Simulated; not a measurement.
# Charge state +1 of Mg_Si in SiO2 (P3_121)

Aim: the structure, spin and electronic states of Mg_Si in SiO2 (P3_121) with charge +1. The model is a cell of 72 host atoms with 1 Si taken out and 1 Mg put in.

Program: an electronic-structure code. Level of theory: plane-wave PAW DFT, r2SCAN; relaxation and single points of a defect supercell at fixed charge in a uniform background. Results are calculated unless marked as measured.

## Step 1: Set-up

The cell holds 72 atoms: 23 Si, 48 O and 1 Mg. Cell: a = 9.842 Å, b = 9.842 Å, c = 10.833 Å, α = 90.0°, β = 90.0°, γ = 120.0°. It derives from SiO2 (space group P3_121). Nearest the centre at fractional (0.266, 0.266, 0.500): Mg10 at 0.00 Å, O9 at 1.61 Å, O14 at 1.61 Å, O16 at 1.62 Å, O4 at 1.62 Å, Si30 at 3.06 Å, Si38 at 3.06 Å, Si12 at 3.06 Å. The cell carries charge +1.

Structure file:

```xyz
72
Lattice="9.8422 0.0000 0.0000 -4.9211 8.5236 0.0000 0.0000 0.0000 10.8331" Properties=species:S:1:pos:R:3 pbc="T T T"
Si    1.3066    2.2631    0.0000
Si   -1.1539    1.9987    3.6110
Si    2.3079    0.0000    1.8055
O     0.3072    1.7610    4.2497
O     0.7818    3.6474    0.6387
O    -1.0891    3.1152    2.4442
O     1.3715    1.1466    1.1668
O     3.2424    0.6144    2.9723
O     2.7678    2.5008    4.7778
Mg    1.3066    2.2631    5.4165
Si   -1.1539    1.9987    9.0276
Si    2.3079    0.0000    7.2220
O     0.3072    1.7610    9.6663
O     0.7818    3.6474    6.0552
O    -1.0891    3.1152    7.8608
O     1.3715    1.1466    6.5833
O     3.2424    0.6144    8.3889
O     2.7678    2.5008   10.1944
Si   -1.1539    6.5249    0.0000
Si   -3.6145    6.2605    3.6110
Si   -0.1527    4.2618    1.8055
O    -2.1533    6.0228    4.2497
O    -1.6787    7.9092    0.6387
O    -3.5496    7.3770    2.4442
O    -1.0891    5.4084    1.1668
O     0.7818    4.8762    2.9723
O     0.3072    6.7626    4.7778
Si   -1.1539    6.5249    5.4165
Si   -3.6145    6.2605    9.0276
Si   -0.1527    4.2618    7.2220
O    -2.1533    6.0228    9.6663
O    -1.6787    7.9092    6.0552
O    -3.5496    7.3770    7.8608
O    -1.0891    5.4084    6.5833
O     0.7818    4.8762    8.3889
O     0.3072    6.7626   10.1944
Si    6.2277    2.2631    0.0000
Si    3.7672    1.9987    3.6110
Si    7.2290    0.0000    1.8055
O     5.2283    1.7610    4.2497
O     5.7029    3.6474    0.6387
O     3.8320    3.1152    2.4442
O     6.2926    1.1466    1.1668
O     8.1635    0.6144    2.9723
O     7.6889    2.5008    4.7778
Si    6.2277    2.2631    5.4165
Si    3.7672    1.9987    9.0276
Si    7.2290    0.0000    7.2220
O     5.2283    1.7610    9.6663
O     5.7029    3.6474    6.0552
O     3.8320    3.1152    7.8608
O     6.2926    1.1466    6.5833
O     8.1635    0.6144    8.3889
O     7.6889    2.5008   10.1944
Si    3.7672    6.5249    0.0000
Si    1.3066    6.2605    3.6110
Si    4.7684    4.2618    1.8055
O     2.7678    6.0228    4.2497
O     3.2424    7.9092    0.6387
O     1.3715    7.3770    2.4442
O     3.8320    5.4084    1.1668
O     5.7029    4.8762    2.9723
O     5.2283    6.7626    4.7778
Si    3.7672    6.5249    5.4165
Si    1.3066    6.2605    9.0276
Si    4.7684    4.2618    7.2220
O     2.7678    6.0228    9.6663
O     3.2424    7.9092    6.0552
O     1.3715    7.3770    7.8608
O     3.8320    5.4084    6.5833
O     5.7029    4.8762    8.3889
O     5.2283    6.7626   10.1944
```

Screening for the image-charge correction: ε∞ = (2.49, 2.49, 2.52), ε0 = (4.64, 4.64, 4.86), computed on the host (DFPT, PBEsol, on the r2SCAN cell), and a cell off the functional's own equilibrium shifts the ionic part.

The cell's shortest repeat is 9.8 Å.

The total moment is held at 1 μB.

## Step 2: Relaxation, r2SCAN

Each atom starts 0.05 Å or so off its site in a random direction: a symmetric start keeps its symmetry, and would miss off-centre moves and Jahn–Teller distortions. Forces are taken at one point at (¼, ¼, ¼). The cell holds 1 electron fewer than the neutral one, with a uniform background that keeps it neutral on the whole. The electron count is odd, so at least one spin is unpaired; this run locks the moment at 1 μB.

Contents of qp1_M1.relax/input.yaml:

```yaml
crystal:
  lattice:
    - [4.92110207, 0.0, 0.0]
    - [-2.46055103, 4.2617994, 0.0]
    - [0.0, 0.0, 5.41653476]
  atoms:
    - { symbol: Si, position: [0.53102872, 0.53102872, 0.0] }
    - { symbol: Si, position: [0.0, 0.46897128, 0.66666667] }
    - { symbol: Si, position: [0.46897128, 0.0, 0.33333333] }
    - { symbol: O, position: [0.26903805, 0.413213, 0.78458424] }
    - { symbol: O, position: [0.586787, 0.85582505, 0.11791757] }
    - { symbol: O, position: [0.14417495, 0.73096195, 0.4512509] }
    - { symbol: O, position: [0.413213, 0.26903805, 0.21541576] }
    - { symbol: O, position: [0.73096195, 0.14417495, 0.5487491] }
    - { symbol: O, position: [0.85582505, 0.586787, 0.88208243] }
  supercell: [2, 2, 2]
  defects: [{ substitution: { at: 9, symbol: Mg } }]
total_charge: 1
basis:
  ecutwfc: 500
  xc_grid: 2
hamiltonian:
  xc: r2scan
  pseudopotentials: { kind: paw, paw: { folder: soft_1 } }
kpoints:
  mp_grid: { grid: [1, 1, 1], shift: [0.25, 0.25, 0.25] }
magnetization:
  spin_polarized: true
  initial_magnetization: 1
  spin_locking: { lock_magnetization: hard }
scf:
  occupations: { method: fixed }
  max_iter: 80
output:
  forces: true
  charged_corrections: { epsilon: [2.49, 2.49, 2.52], static_epsilon: [4.64, 4.64, 4.86] }
relax:
  f_tol: 0.02
  max_steps: 80
  random_displacement: { amplitude: 0.05, seed: 7386 }
checkpoint:
  write: "../qp1_M1.relax.run"
  compress: false
  write_wavefunctions: true
  write_every: 100000
```

Launch:

```bash
$ dft run input.yaml --threads 8 --pin off --max-ram 15073MiB --backend cpu --events-out ev --progress --plain --runs-dir out
```

Numbers of over 12 decimals in the logs are rounded to 6 here.

Log:

```text
[... repeated set-up lines and file paths are left out, and long positions are rounded to six places ...]
Warning: This run holds its total moment fixed (magnetization.spin_locking.lock_magnetization: hard) and mixes its density by anderson or broyden (scf.mixing.algorithm, typed or taken by auto). [...]
Engine: dft, x86_64-unknown-linux-gnu
Pseudopotentials: kind: paw
Pseudopotential: Si, paw, valence charge 4, recommended cutoff 500 eV (meta_gga), soft_1/Si.paw
Pseudopotential: O, paw, valence charge 6, recommended cutoff 500 eV (meta_gga), soft_1/O.paw
Pseudopotential: Mg, paw, valence charge 10, recommended cutoff 500 eV (meta_gga), soft_1/Mg.paw
Functional definition: r2SCAN
  parameter k0 = 0.174
  parameter k1 = 0.065
  parameter a1 = 4.9479
  exchange = r2scan_x(k0 = k0, k1 = k1, a1 = a1)
  correlation = r2scan_c
Crystal: 72 atoms, lattice volume = 908.797 Å³
Basis set: ecut = 500 eV, 23025 PW (Γ), exchange–correlation on 144×144×160 points (8 copies of the dense FFT grid, shifted against one another)
Bands: 267, of which v1, the nominal top of the filled ones, is band 195 counted from 1 (194 counted from 0)
Symmetry: 1 space group operations
k-points: 1
Non-local potential: Si, projectors of the file, l = 0: 2, l = 1: 2, l = 2: 1
Non-local potential: O, projectors of the file, l = 0: 2, l = 1: 2, l = 2: 1
Non-local potential: Mg, projectors of the file, l = 0: 3, l = 1: 2, l = 2: 1
PAW form: soft (Blöchl's): semilocal exchange-correlation on the pseudo side does not see the compensation charge
PAW frozen core: Si, regenerated for the run's functional (the file was generated under x = pbe(κ = 0.804, μ = 0.219515), c = pbe(β = 0.066725))
PAW frozen core: O, regenerated for the run's functional (the file was generated under x = pbe(κ = 0.804, μ = 0.219515), c = pbe(β = 0.066725))
PAW frozen core: Mg, regenerated for the run's functional (the file was generated under x = pbe(κ = 0.804, μ = 0.219515), c = pbe(β = 0.066725))
PAW one-centre angular grid: Si, 302 points (default); XC on 160 Gauss nodes
PAW one-centre angular grid: O, 302 points (default); XC on 160 Gauss nodes
PAW one-centre angular grid: Mg, 302 points (default); XC on 224 Gauss nodes
Initial density: superposition of atomic densities (chi_scale 0.1, normalization cell, long waves kept (reshape's long-wave potential 0.29 eV rms))
Starting moments: Σ|m| = 1 μB on 72 of 72 sites
Initial wavefunctions: pseudopotential atomic-orbital guess
Functional: x = r2scan, c = r2scan; τ floored in thin density (d = 2e-4 eV/Å³)
SCF iter   1: F=—  HF=-44034.303190 eV  |F-HF|=—  |Δ(HF+E_count)|=         —  Δρ=6.83e-2 (↑6.81e-2 ↓6.83e-2)  dr2=1.82e2  dr2_τ=4.15e0  dr2_m=1.40e-1  M=1.000 μB ∫|m|=1.021 μB  β_m=1.20  ethr=3.10e-3  ⟨swp⟩=5.0  Hψ=1732  notcnv=0  defer=136
preconditioner: auto → Resta (q_TF=auto, 2.368 Å⁻¹)  ε∞=2.6  [insulator: Δε(μ)=0.033 eV  Ē_g=19.118 eV  n_scr=212 (ndim 8)  ℏωp=24.0 eV  f_vac=0.004  ε∞_Penn≈2.6]
spin=Collinear: Resta preconditioning applied to the charge; magnetization (m = ρ↑ − ρ↓) channel mixes plain (no charge-response kernel on spin).
SCF iter   2: F=—  HF=-44000.667301 eV  |F-HF|=—  |Δ(HF+E_count)|=    3.36e1  Δρ=3.98e-2 (↑3.49e-2 ↓3.98e-2)  dr2=4.75e1  dr2_τ=7.56e-1  dr2_m=4.90e-1  M=1.000 μB ∫|m|=1.248 μB  β_m=1.20  ethr=3.10e-3  ⟨swp⟩=3.0  Hψ=950  notcnv=0  defer=141  κ⁻¹=1.0e0(r=1)
SCF iter   3: F=—  HF=-43997.668712 eV  |F-HF|=—  |Δ(HF+E_count)|=    3.00e0  Δρ=3.29e-2 (↑2.47e-2 ↓3.29e-2)  dr2=3.31e1  dr2_τ=5.22e-1  dr2_m=5.84e-1  M=1.000 μB ∫|m|=1.244 μB  β_m=1.20  ethr=3.10e-3  ⟨swp⟩=2.5  Hψ=945  notcnv=0  defer=141  κ⁻¹=5.1e-1(r=2)
SCF iter   4: F=—  HF=-43996.793371 eV  |F-HF|=—  |Δ(HF+E_count)|=   8.75e-1  Δρ=2.25e-2 (↑1.79e-2 ↓2.25e-2)  dr2=1.32e1  dr2_τ=2.43e-1  dr2_m=3.43e-1  M=1.000 μB ∫|m|=1.285 μB  β_m=1.20  ethr=3.10e-3  ⟨swp⟩=2.0  Hψ=844  notcnv=0  defer=141  κ⁻¹=1.5e-1(r=3)
SCF iter   5: F=—  HF=-43996.737211 eV  |F-HF|=—  |Δ(HF+E_count)|=   5.62e-2  Δρ=1.86e-2 (↑1.43e-2 ↓1.86e-2)  dr2=8.37e0  dr2_τ=1.63e-1  dr2_m=3.61e-1  M=1.000 μB ∫|m|=2.067 μB  β_m=1.20  ethr=3.10e-3  ⟨swp⟩=2.0  Hψ=551  notcnv=0  defer=141  κ⁻¹=9.0e-2(r=4)
SCF iter   6: F=—  HF=-43996.671676 eV  |F-HF|=—  |Δ(HF+E_count)|=   6.55e-2  Δρ=1.29e-2 (↑1.19e-2 ↓1.29e-2)  dr2=4.20e0  dr2_τ=6.51e-2  dr2_m=1.55e-1  M=1.000 μB ∫|m|=1.978 μB  β_m=1.20  ethr=2.15e-3  ⟨swp⟩=2.0  Hψ=554  notcnv=0  defer=141  κ⁻¹=1.2e-2(r=5)
SCF iter   7: F=—  HF=-43996.817290 eV  |F-HF|=—  |Δ(HF+E_count)|=   1.46e-1  Δρ=8.56e-3 (↑8.56e-3 ↓6.80e-3)  dr2=1.13e0  dr2_τ=2.30e-2  dr2_m=7.41e-2  M=1.000 μB ∫|m|=2.406 μB  β_m=1.20  ethr=1.08e-3  ⟨swp⟩=2.0  Hψ=701  notcnv=0  defer=141  κ⁻¹=7.4e-3(r=6)
SCF iter   8: F=—  HF=-43996.928874 eV  |F-HF|=—  |Δ(HF+E_count)|=   1.12e-1  Δρ=5.39e-3 (↑5.01e-3 ↓5.39e-3)  dr2=5.66e-1  dr2_τ=9.39e-3  dr2_m=3.50e-2  M=1.000 μB ∫|m|=2.589 μB  β_m=1.20  ethr=2.90e-4  ⟨swp⟩=2.5  Hψ=700  notcnv=0  defer=141  κ⁻¹=2.5e-3(r=7)
SCF iter   9: F=—  HF=-43997.029483 eV  |F-HF|=—  |Δ(HF+E_count)|=   1.01e-1  Δρ=3.84e-3 (↑3.04e-3 ↓3.84e-3)  dr2=2.56e-1  dr2_τ=4.37e-3  dr2_m=2.56e-2  M=1.000 μB ∫|m|=2.720 μB  β_m=1.20  ethr=1.46e-4  ⟨swp⟩=2.5  Hψ=706  notcnv=0  defer=141  κ⁻¹=1.0e-3(r=8)
SCF iter  10: F=—  HF=-43997.090554 eV  |F-HF|=—  |Δ(HF+E_count)|=   6.11e-2  Δρ=4.15e-3 (↑1.97e-3 ↓4.15e-3)  dr2=2.96e-1  dr2_τ=3.74e-3  dr2_m=2.13e-2  M=1.000 μB ∫|m|=2.756 μB  β_m=1.20  ethr=6.58e-5  ⟨swp⟩=2.0  Hψ=863  notcnv=0  defer=141  κ⁻¹=4.7e-4(r=8)
SCF iter  11: F=—  HF=-43997.116231 eV  |F-HF|=—  |Δ(HF+E_count)|=   2.57e-2  Δρ=2.44e-3 (↑1.82e-3 ↓2.44e-3)  dr2=1.38e-1  dr2_τ=1.31e-3  dr2_m=4.94e-3  M=1.000 μB ∫|m|=2.746 μB  β_m=1.20  ethr=6.58e-5  ⟨swp⟩=2.5  Hψ=723  notcnv=0  defer=141  κ⁻¹=5.1e-4(r=8)
SCF iter  12: F=—  HF=-43997.137698 eV  |F-HF|=—  |Δ(HF+E_count)|=   2.15e-2  Δρ=1.87e-3 (↑1.87e-3 ↓1.18e-3)  dr2=3.79e-2  dr2_τ=7.26e-4  dr2_m=6.82e-3  M=1.000 μB ∫|m|=2.749 μB  β_m=1.20  ethr=3.55e-5  ⟨swp⟩=3.0  Hψ=705  notcnv=0  defer=141  κ⁻¹=3.1e-4(r=8)
SCF iter  13: F=—  HF=-43997.152208 eV  |F-HF|=—  |Δ(HF+E_count)|=   1.45e-2  Δρ=1.82e-3 (↑1.82e-3 ↓9.95e-4)  dr2=3.44e-2  dr2_τ=4.97e-4  dr2_m=5.07e-3  M=1.000 μB ∫|m|=2.754 μB  β_m=1.20  ethr=9.74e-6  ⟨swp⟩=3.0  Hψ=781  notcnv=0  defer=141  κ⁻¹=1.6e-4(r=8)
SCF iter  14: F=—  HF=-43997.162039 eV  |F-HF|=—  |Δ(HF+E_count)|=   9.83e-3  Δρ=1.77e-3 (↑1.77e-3 ↓1.02e-3)  dr2=3.34e-2  dr2_τ=4.24e-4  dr2_m=4.60e-3  M=1.000 μB ∫|m|=2.769 μB  β_m=1.20  ethr=8.85e-6  ⟨swp⟩=3.0  Hψ=705  notcnv=0  defer=141  κ⁻¹=1.8e-4(r=8)
[...]
SCF iter   4: F=—  HF=-44004.864071 eV  |F-HF|=—  |Δ(HF+E_count)|=   6.17e-6  Δρ=8.86e-5 (↑7.21e-5 ↓8.86e-5)  dr2=1.59e-4  dr2_τ=1.89e-6  dr2_m=3.54e-6  M=1.000 μB ∫|m|=3.306 μB  β_m=1.20  ethr=6.68e-8  ⟨swp⟩=2.0  Hψ=596  notcnv=0  defer=134  κ⁻¹=1.2e-2(r=3)
SCF iter   5: F=—  HF=-44004.864090 eV  |F-HF|=—  |Δ(HF+E_count)|=   1.98e-5  Δρ=2.36e-4 (↑3.85e-5 ↓2.36e-4)  dr2=7.60e-4  dr2_τ=1.39e-5  dr2_m=1.08e-4  M=1.000 μB ∫|m|=3.305 μB  β_m=1.20  ethr=4.09e-8  ⟨swp⟩=2.0  Hψ=786  notcnv=0  defer=134  κ⁻¹=3.1e-3(r=4)
SCF iter   6: F=—  HF=-44004.864074 eV  |F-HF|=—  |Δ(HF+E_count)|=   1.61e-5  Δρ=4.53e-5 (↑2.16e-5 ↓4.53e-5)  dr2=3.18e-5  dr2_τ=5.54e-7  dr2_m=3.36e-6  M=1.000 μB ∫|m|=3.306 μB  β_m=1.20  ethr=4.09e-8  ⟨swp⟩=2.0  Hψ=680  notcnv=0  defer=134  κ⁻¹=1.9e-3(r=5)
SCF iter   7: F=—  HF=-44004.864801 eV  |F-HF|=—  |Δ(HF+E_count)|=   7.26e-4  Δρ=1.69e-5 (↑1.16e-5 ↓1.69e-5)  dr2=3.86e-6  dr2_τ=1.14e-7  dr2_m=4.18e-7  M=1.000 μB ∫|m|=3.306 μB  β_m=1.20  ethr=8.19e-9  ⟨swp⟩=2.0  Hψ=628  notcnv=0  defer=134  κ⁻¹=6.0e-4(r=6)
SCF iter   8: F=—  HF=-44004.864801 eV  |F-HF|=—  |Δ(HF+E_count)|=   5.59e-7  Δρ=8.66e-6 (↑7.59e-6 ↓8.66e-6)  dr2=1.18e-6  dr2_τ=2.11e-8  dr2_m=2.00e-8  M=1.000 μB ∫|m|=3.306 μB  β_m=1.20  ethr=9.93e-10  ⟨swp⟩=2.0  Hψ=718  notcnv=0  defer=134  κ⁻¹=1.7e-4(r=7)
SCF iter   9: F=—  HF=-44004.864802 eV  |F-HF|=—  |Δ(HF+E_count)|=   3.50e-7  Δρ=6.04e-6 (↑4.18e-6 ↓6.04e-6)  dr2=5.46e-7  dr2_τ=1.12e-8  dr2_m=4.46e-8  M=1.000 μB ∫|m|=3.306 μB  β_m=1.20  ethr=3.04e-10  ⟨swp⟩=2.0  Hψ=723  notcnv=0  defer=134  κ⁻¹=5.3e-5(r=8)
SCF iter  10: F=-44004.864802 eV  HF=-44004.864802 eV  |F-HF|=1.41e-9  |Δ(HF+E_count)|=   1.32e-7  Δρ=2.40e-6 (↑1.52e-6 ↓2.40e-6)  dr2=9.72e-8  dr2_τ=1.48e-9  dr2_m=5.17e-9  M=1.000 μB ∫|m|=3.306 μB  ethr=2.57e-11  ⟨swp⟩=2.5  Hψ=1667  notcnv=0
SCF 10 converged in 10 iterations: F = -44004.864802 eV  dr2 = 9.72e-8
relax step  10: F+E_penalty+E_count = -44004.86480167 eV  Δ(F+E_penalty+E_count) = -3.997e-4 eV  max|allowed force component| = 1.039e-2 eV/Å  Δτ_max = 0.0039 Å  (10 SCF iters, accepted)
NSCF: frozen V_eff on 1 k-points
the band table was solved once a step of the walk had ended and its energy, with any forces and stress, was formed, with the checks that follow a solve (2904 applications of the Hamiltonian). They found nothing against the state; [...]
iter 1 solved again at ethr=2.50e-11 eV; its pass at ethr=3.10e-3 eV (dr2=9.72e-8 eV) is discarded
SCF iter   1: F=—  HF=-44004.864802 eV  |F-HF|=—  |Δ(HF+E_count)|=         —  Δρ=2.40e-6 (↑1.52e-6 ↓2.40e-6)  dr2=9.72e-8  dr2_τ=1.48e-9  dr2_m=5.17e-9  M=1.000 μB ∫|m|=3.306 μB  β_m=1.20  ethr=2.50e-11  ⟨swp⟩=1.0  Hψ=1490  notcnv=0
SCF iter   2: F=-44004.864802 eV  HF=-44004.864802 eV  |F-HF|=2.12e-8  |Δ(HF+E_count)|=   1.12e-8  Δρ=1.55e-6 (↑1.26e-6 ↓1.55e-6)  dr2=3.77e-8  dr2_τ=6.28e-10  dr2_m=1.82e-9  M=1.000 μB ∫|m|=3.306 μB  ethr=2.50e-11  ⟨swp⟩=3.0  Hψ=1258  notcnv=0
SCF 11 converged in 2 iterations: F = -44004.864802 eV  dr2 = 3.77e-8
NSCF: frozen V_eff on 1 k-points
the band table was solved once a step of the walk had ended and its energy, with any forces and stress, was formed, with the checks that follow a solve (1866 applications of the Hamiltonian). They found nothing against the state; [...]
SCF converged after 2 iterations
Stability not checked: this state was not tested for a lower state beside it, because the mixer in use, unlike msr1, does not test its closes by its own steps (another_mixer; see scf.mixing.algorithm and scf.lower_state_search)
Magnetization: 1.0000 μB (195.0000 up, 194.0000 down)
Absolute magnetization: 3.3053 μB (∫|ρ↑−ρ↓|, with the PAW one-centre terms)
Spin contamination: 1.0139 ħ² per cell (⟨S²⟩ above its minimum at these occupations)
Per-site moments (μB) at R_I (Å): [(-8.41192704182348e-5, 0.666647), (-0.00255208, 0.662184), (5.2306880866715876e-5, 0.663741), [... 69 left out ...]
Free energy (F): -44004.864802 eV
Harris-Foulkes:  -44004.864802 eV  (|F-HF|=2.12e-8)
Internal energy: -44004.864802 eV  (E = F + TS)
E sigma→0 (E₀):  -44004.864802 eV
Fermi energy:    2.245196 (↑ 1.973763, ↓ 2.245196) eV
--- Per-component energies (eV) ---
  E_band       = -2297.858666
  E_kinetic    = 9395.672190
  E_local      = -25042.512054  (includes V_loc(G=0)·N_el)
  E_nonlocal   = 3165.003621
  E_hartree    = 9150.032947
  E_xc         = -4679.903639
  E_vxc        = -6188.029492  (∫ρ·V_xc dr)
  E_paw        = -20183.174230  (= ΣΔE_a)
  E_vpaw       = -2316.439586  (= ΣTr[D̂ρ^β])
  E_aug_tail   = 0.013493  (compensation charges beyond the density's cutoff)
  E_vtau       = 388.368544  (kinetic-family band-sum trace: ∫τ·v_τ [+ j·A + Jᵃ·Aᵃ] dr)
  E_ewald      = -15806.679786
  E_core_change = -3.317343  (= ΣΔE_core)
  E_smearing   = -0.000000  (= −TS)
  E_closure    = -0.000000  (closes the sum)
  E_deformation_potential = 11.840971  (in the stress; not in F)
  Σ components = -44004.864802   (vs F -44004.864802, Δ=0.00e0)
--- Forces (eV/Å), atoms counted from 1 ---
  atom   1  Si    -0.00151711    -0.00297762    -0.00452274
  atom   2  Si    -0.00187294     0.00616710     0.00677785
  [... 1 atom left out ...]
  atom   4  O      0.00152690     0.00050460    -0.00031526
  [... 4 atoms left out ...]
  atom   9  O     -0.00727363    -0.00464207    -0.00320930
  atom  10  Mg     0.00385411     0.00220838    -0.00294391
  [... 1 atom left out ...]
  atom  12  Si     0.00932285    -0.00871888    -0.00513123
  [... 1 atom left out ...]
  atom  14  O      0.00153341    -0.00324675    -0.00168970
  [... 1 atom left out ...]
  atom  16  O     -0.00620155     0.00365272     0.00308136
  [... 13 atoms left out ...]
  atom  30  Si    -0.00931270    -0.00849971    -0.00693093
  [... 1 atom left out ...]
  atom  32  O      0.00288191     0.00368504     0.00993258
  [... 5 atoms left out ...]
  atom  38  Si     0.00661750     0.00026121     0.01000814
  [... 34 atoms left out ...]
  max |Σ_I F_I| component: 8.24e-4 eV/Å
--- Charged-cell corrections in eV (Makov–Payne, q = +1.000 e, ε = [4.640, 4.640, 4.860]) ---
  F (periodic)     = -44004.864802  (uncorrected; the corrections below are reported, never added to it)
  E_corr1          = +0.447975  (monopole, q²α_M/2ε̄L, of the cell on which ε is isotropic)
  F Makov-Payne    = -44004.416827  (F + E_corr1; no measured alignment; for a localised charge, not one spread in a band: unchecked)
  no potential alignment in this run, which stands beside a crystal: run the host's input off dft write-host-input, and read the two finished runs by dft place-levels (neither reads a slab, a wire or a sheet, whose cell leaves a vacuum)
--- Band table (eV) ---
  k-point 0 ↑: bands = ["-72.3425", "-37.4852", "-37.4517", "-37.4486", [... 259 left out ...] "14.8410", "14.9021", "14.9582", "14.9841"]
  k-point 0 ↓: bands = ["-72.3454", "-37.4882", "-37.4567", "-37.4526", [... 259 left out ...] "14.8570", "14.8982", "14.9590", "14.9931"]
--- Relaxed structure (10 steps of the walk, 10 accepted, 0 SCFs on fresh bases) ---
  F+E_penalty+E_count = -44004.86480167 eV   max|allowed force component| = 1.039e-2 eV/Å
  atoms:
    - { symbol: Si, position: [0.273251, 0.273190, -0.000399] }
    - { symbol: Si, position: [-0.004467, 0.225087, 0.326369] }
    [... 1 atom left out ...]
    - { symbol: O, position: [0.135197, 0.196570, 0.373001] }
    [... 4 atoms left out ...]
    - { symbol: O, position: [0.484429, 0.320168, 0.429841] }
    - { symbol: Mg, position: [0.288373, 0.288356, 0.498688] }
    [... 1 atom left out ...]
    - { symbol: Si, position: [0.225263, -0.003702, 0.672157] }
    [... 1 atom left out ...]
    - { symbol: O, position: [0.318476, 0.482409, 0.568889] }
    [... 1 atom left out ...]
    - { symbol: O, position: [0.197982, 0.136703, 0.625536] }
    [... 13 atoms left out ...]
    - { symbol: Si, position: [0.224492, 0.519295, 0.677901] }
    [... 1 atom left out ...]
    - { symbol: O, position: [0.290150, 0.938701, 0.556967] }
    [... 5 atoms left out ...]
    - { symbol: Si, position: [0.520041, 0.224529, 0.321031] }
    [... 34 atoms left out ...]
```

Wall time 3.6 min (8 threads of Intel Xeon Platinum 8223CL at 3.00GHz (Skylake/Cascade Lake), shared host); peak memory 3.8 GiB.

Step by step:

| step | energy less that of the first step (eV) | largest force component (eV/Å) |
| --- | --- | --- |
| 1 | 0.0000 | 11.2153 |
| 2 | -4.3489 | 5.8527 |
| 3 | -7.0450 | 1.6982 |
| 4 | -7.5671 | 0.3073 |
| 5 | -7.6080 | 0.3407 |
| 6 | -7.6269 | 0.0828 |
| 7 | -7.6308 | 0.0377 |
| 8 | -7.6363 | 0.0677 |
| 9 | -7.6375 | 0.0328 |
| 10 | -7.6379 | 0.0104 |

The atoms that moved most (Å, from the sites as typed, ahead of the random displacement, the mean shift of all atoms taken out):

| atom | dx | dy | dz | length |
| --- | --- | --- | --- | --- |
| O9 | 0.426 | 0.231 | -0.116 | 0.498 |
| O14 | -0.020 | 0.467 | 0.113 | 0.481 |
| Si38 | 0.248 | -0.082 | -0.128 | 0.291 |
| Si30 | -0.192 | 0.167 | 0.127 | 0.285 |
| O40 | 0.198 | -0.119 | -0.058 | 0.238 |
| O34 | -0.199 | 0.109 | 0.060 | 0.235 |
| Mg10 | 0.114 | 0.198 | -0.009 | 0.228 |
| O4 | 0.057 | -0.083 | -0.204 | 0.227 |

The largest force component ends at 0.0104 eV/Å, within the tolerance of 0.02 eV/Å. The energy fell by 7.64 eV, counted from the randomly displaced start.

Neighbours of Mg10 at the end:

| atom | distance (Å) |
| --- | --- |
| O16 | 1.892 |
| O4 | 1.892 |
| O14 | 1.936 |
| O9 | 1.943 |
| Si2 | 3.223 |
| Si12 | 3.224 |
| Si38 | 3.276 |
| Si30 | 3.280 |

(Continued in part 2 of 2.)

[Logs are printed without paths, hosts, clocks, repeated set-up lines and the standing remarks that a program may print on its own settings, such as how far it seeks lower states.]

[Hosts, paths, dates, database ids (printed as entryN), source tags and the programs' standing remarks are cut or masked in the printed files.]

[A defect's name tells the site on which it was built; relaxed atoms can leave that site.]

[For some hosts the program warned that the k-mesh of the response run may be too coarse for force constants and the static dielectric constant; such warnings are not shown here.]
